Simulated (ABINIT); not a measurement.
# How the form of the self-energy moves the gap of TlBr (Pm-3m)

Aim: compare treatments of exchange, screening and correlation for the gap of TlBr (Pm-3m).

Main program and level: ABINIT 10.8.3; PBE and many-body steps on it, plane waves.

Report form: the programs' logs are mostly left out.

**1. The starting structure**

It takes space group Pm-3m (No. 221, cubic). Conventional cell: a = 3.980 Å, b = 3.980 Å, c = 3.980 Å, α = 90.00°, β = 90.00°, γ = 90.00°. Nearest to Tl lie 8 Br at 3.45 Å. Nearest to Br lie 8 Tl at 3.45 Å. Farther neighbours and most contacts between anions are not listed.

The cell and positions come from the Crystallography Open Database and are kept as given unless a step says otherwise. Spin-orbit coupling is left out unless a step names it.

**2. Empty states on the mesh, 4×4×4 mesh, 398 bands**

This step: ABINIT 10.8.3; DFT, PBE, plane waves, norm-conserving pseudopotentials.

The sums over transitions need many empty states on a uniform mesh; this step solves for them.

run.abi

```
acell 3*1.0 Angstrom
rprim 
  3.980000000000 0.000000000000 0.000000000000
  0.000000000000 3.980000000000 0.000000000000
  0.000000000000 0.000000000000 3.980000000000
ntypat 2
znucl 81 35
natom 2
typat 1 2
xred 
  0.000000000000 0.000000000000 0.000000000000
  0.500000000000 0.500000000000 0.500000000000
pp_dirpath "pseudos"
pseudos "Tl.upf, Br.upf"
ecut 27
ngkpt 4 4 4
nshiftk 1
shiftk 0 0 0
kptopt 1
chksymbreak 0
irdden 1
istwfk *1
nband 398
prtvol 0
optdriver 6
gwr_task "HDIAGO"
paral_kgb 0
occopt 1
indata_prefix "in"
outdata_prefix "out"
tmpdata_prefix "tmp"
```

Started as:

```sh
> OMP_NUM_THREADS=1 mpirun -n 8 abinit run.abi > log
```

Elapsed: 44 s, on 8 MPI ranks of AMD EPYC 7R43, shared host; peak memory 4.1 GiB; 5.8 min of CPU time.

This step gave:

* gap: 1.863 eV
* k of the valence top: 0.5, 0, 0
* k of the conduction bottom: 0.5, 0, 0
* least direct gap: 1.863 eV
* k points computed: 10
* lowest point of the top converged band, above the valence top: 181.1187 eV

On this mesh the gap is 1.863 eV.

The density comes from a self-consistent run that is not shown.

**3. Screening, 4×4×4 mesh, 390 bands, screening to 266.7 eV**

The RPA dielectric matrix is built and inverted for each q.

This step: RPA screening on PBE, plane waves, norm-conserving pseudopotentials.

run.abi: that of step 2 with these lines changed.

```diff
@@ -20,10 +20,11 @@
 chksymbreak 0
-irdden 1
 istwfk *1
-nband 398
-prtvol 0
-optdriver 6
-gwr_task "HDIAGO"
-paral_kgb 0
 occopt 1
+irdwfk 1
+optdriver 3
+nband 390
+ecuteps 9.8
+inclvkb 2
+awtr 1
+symchi 1
 indata_prefix "in"
```

Run time: 3.1 min. Hardware: 8 MPI ranks; peak memory 2.6 GiB.

Numbers from this step:

```yaml
eps_infinity_with_local_fields_on_this_mesh_along_the_program_s_q_direction: 6.531
the_same_without_local_fields: 7.711
plasma_frequency: 20.91 eV
plane_waves_in_the_screening_matrix: 619
```

Local fields lower ε∞ by 15 %. On a Γ-centred mesh this coarse the value itself is usually too large, while a short band sum pulls it down.

**4. G0W0, Godby-Needs plasmon pole**

The self-energy is evaluated for the states that the input lists, and the levels follow from it, in one-shot runs by the linearised quasiparticle equation.

This step: G0W0 on PBE, plane waves, norm-conserving pseudopotentials.

run.abi: that of step 3 with these lines changed.

```diff
@@ -23,8 +23,17 @@
 irdwfk 1
-optdriver 3
+optdriver 4
 nband 390
+gwcalctyp 0
+ecutsigx 27
+symsigma 1
+nkptgw 2
+kptgw 
+  0.5000000000 0.0000000000 0.0000000000
+  0.0000000000 0.0000000000 0.0000000000
+bdgw 
+  8 13
+  8 12
 ecuteps 9.8
-inclvkb 2
-awtr 1
-symchi 1
+irdscr 1
+ppmodel 1
 indata_prefix "in"
```

It took 3.3 min on 8 MPI ranks; peak memory 4 GiB.

Numbers from this step:

- G0W0 gap on the points computed: 2.922 eV
- starting gap on the mesh: 1.863 eV
- k of the valence top: 0.5, 0, 0
- k of the conduction bottom: 0.5, 0, 0
- Z at the valence top: 0.794
- Z at the conduction bottom: 0.822
- least direct G0W0 gap on the computed points: 2.922 eV

The gap on the mesh goes from 1.86 eV to 2.92 eV, a correction of +1.06 eV.

**5. G0W0, Hybertsen-Louie plasmon pole**

run.abi: that of step 4 with these lines changed.

```diff
@@ -37,3 +37,3 @@
 irdscr 1
-ppmodel 1
+ppmodel 2
 indata_prefix "in"
```

Elapsed: 3.4 min, on 8 MPI ranks; peak memory 3.6 GiB; 27 min of CPU time.

This step gave:

* G0W0 gap on the points computed: 3.026 eV
* starting gap on the mesh: 1.863 eV
* k of the valence top: 0.5, 0, 0
* k of the conduction bottom: 0.5, 0, 0
* Z at the valence top: 0.828
* Z at the conduction bottom: 0.85
* least direct G0W0 gap on the computed points: 3.026 eV

Against G0W0 in ABINIT (4×4×4 mesh, 390 bands, screening to 266.7 eV, Godby-Needs plasmon pole), the gap moves by +0.104 eV.

**6. G0W0, von der Linden-Horsch plasmon pole**

run.abi: that of step 5 with these lines changed.

```diff
@@ -37,3 +37,3 @@
 irdscr 1
-ppmodel 2
+ppmodel 3
 indata_prefix "in"
```

The job ended after 94 s (8 MPI ranks; peak memory 3.1 GiB).

Numbers from this step:

```
G0W0 gap on the points computed              : 2.956 eV
starting gap on the mesh                     : 1.863 eV
k of the valence top                         : 0.5, 0, 0
k of the conduction bottom                   : 0.5, 0, 0
least direct G0W0 gap on the computed points : 2.956 eV
```

Against G0W0 in ABINIT (4×4×4 mesh, 390 bands, screening to 266.7 eV, Godby-Needs plasmon pole), the gap moves by +0.034 eV.

**7. G0W0, Engel-Farid plasmon pole**

run.abi: that of step 6 with these lines changed.

```diff
@@ -37,3 +37,3 @@
 irdscr 1
-ppmodel 3
+ppmodel 4
 indata_prefix "in"
```

Run time: 88 s. Hardware: 8 MPI ranks; peak memory 3.1 GiB.

Numbers from this step:

```yaml
g0w0_gap_on_the_points_computed: 3 eV
starting_gap_on_the_mesh: 1.863 eV
k_of_the_valence_top: 0.5, 0, 0
k_of_the_conduction_bottom: 0.5, 0, 0
least_direct_g0w0_gap_on_the_computed_points: 3 eV
```

Against G0W0 in ABINIT (4×4×4 mesh, 390 bands, screening to 266.7 eV, Godby-Needs plasmon pole), the gap moves by +0.078 eV.

**8. Side by side**

Times are wall times on 8 MPI ranks of AMD EPYC 7R43, shared host, good to a factor of about two. A run's time includes the screening step that it read.

```
                                     run   mesh  bands  screening cutoff (eV)  DFT gap (eV)  gap on the mesh (eV)  direct (eV)  ε∞ used     time
          G0W0, Godby-Needs plasmon pole  4×4×4    390                  266.7         1.863                 2.922        2.922     6.53  6.4 min
      G0W0, Hybertsen-Louie plasmon pole  4×4×4    390                  266.7         1.863                 3.026        3.026     6.53  6.5 min
G0W0, von der Linden-Horsch plasmon pole  4×4×4    390                  266.7         1.863                 2.956        2.956     6.53  4.6 min
          G0W0, Engel-Farid plasmon pole  4×4×4    390                  266.7         1.863                 3.000        3.000     6.53  4.5 min
```

**9. Summary of results**

```yaml
g0w0_godby_needs_plasmon_pole: 2.922 eV
g0w0_hybertsen_louie_plasmon_pole: 3.026 eV
g0w0_von_der_linden_horsch_plasmon_pole: 2.956 eV
g0w0_engel_farid_plasmon_pole: 3.000 eV
known_limits: not at the basis limit; exchange with frozen shells missing; no spin-orbit coupling; coarse k mesh
```

G0W0, Hybertsen-Louie plasmon pole: +0.104 eV against G0W0, Godby-Needs plasmon pole. G0W0, von der Linden-Horsch plasmon pole: +0.034 eV against G0W0, Godby-Needs plasmon pole. G0W0, Engel-Farid plasmon pole: +0.078 eV against G0W0, Godby-Needs plasmon pole. Bands and cutoff are finite, so the gap is not at the basis limit. The miss can reach some tenths of an eV and take either sign; the mesh is an error of its own. In the G0W0 runs levels were corrected at 2 k points alone, so a gap called «on the mesh» is the least over those, and an edge elsewhere would be missed. The 4×4×4 mesh is coarse for this cell, which bears on the long-range parts of exchange and screening. Where an edge is built on 6p states of lead, bismuth or thallium, scalar-relativistic gaps usually stand too wide, by a few tenths to over one eV. The norm-conserving file of at least one element keeps a d shell over frozen s and p shells of the same row. Exchange with those shells is missing from the self-energy, an error of 0.3 to 0.9 eV in cases checked, whose sign depends on which edge lies on those atoms. The many-body steps are scalar-relativistic: spin-orbit coupling is not in them.

[Paths, hosts, dates, memory and timing lines, banners, echoed tables and standing remarks are left out of the program output.]

[Logs are printed without paths, hosts, clocks, repeated set-up lines and the standing remarks that a program may print on its own settings, such as how far it seeks lower states.]

[Runs of the session that timed out or met a known fault of the program may be left out.]

[Hosts, paths, dates, database ids (printed as entryN), source tags and the programs' standing remarks are cut or masked in the printed files.]

[G0W0 gaps are taken among the corrected bands and points alone; a level outside them can change the order at an edge.]

[Where the unnamed code stands beside ABINIT at settings called matched, ABINIT's density can come from a denser mesh and the files from another edition; pairs whose starting gaps differed by over 0.03 eV were left out, so agreement reads better than it is.]
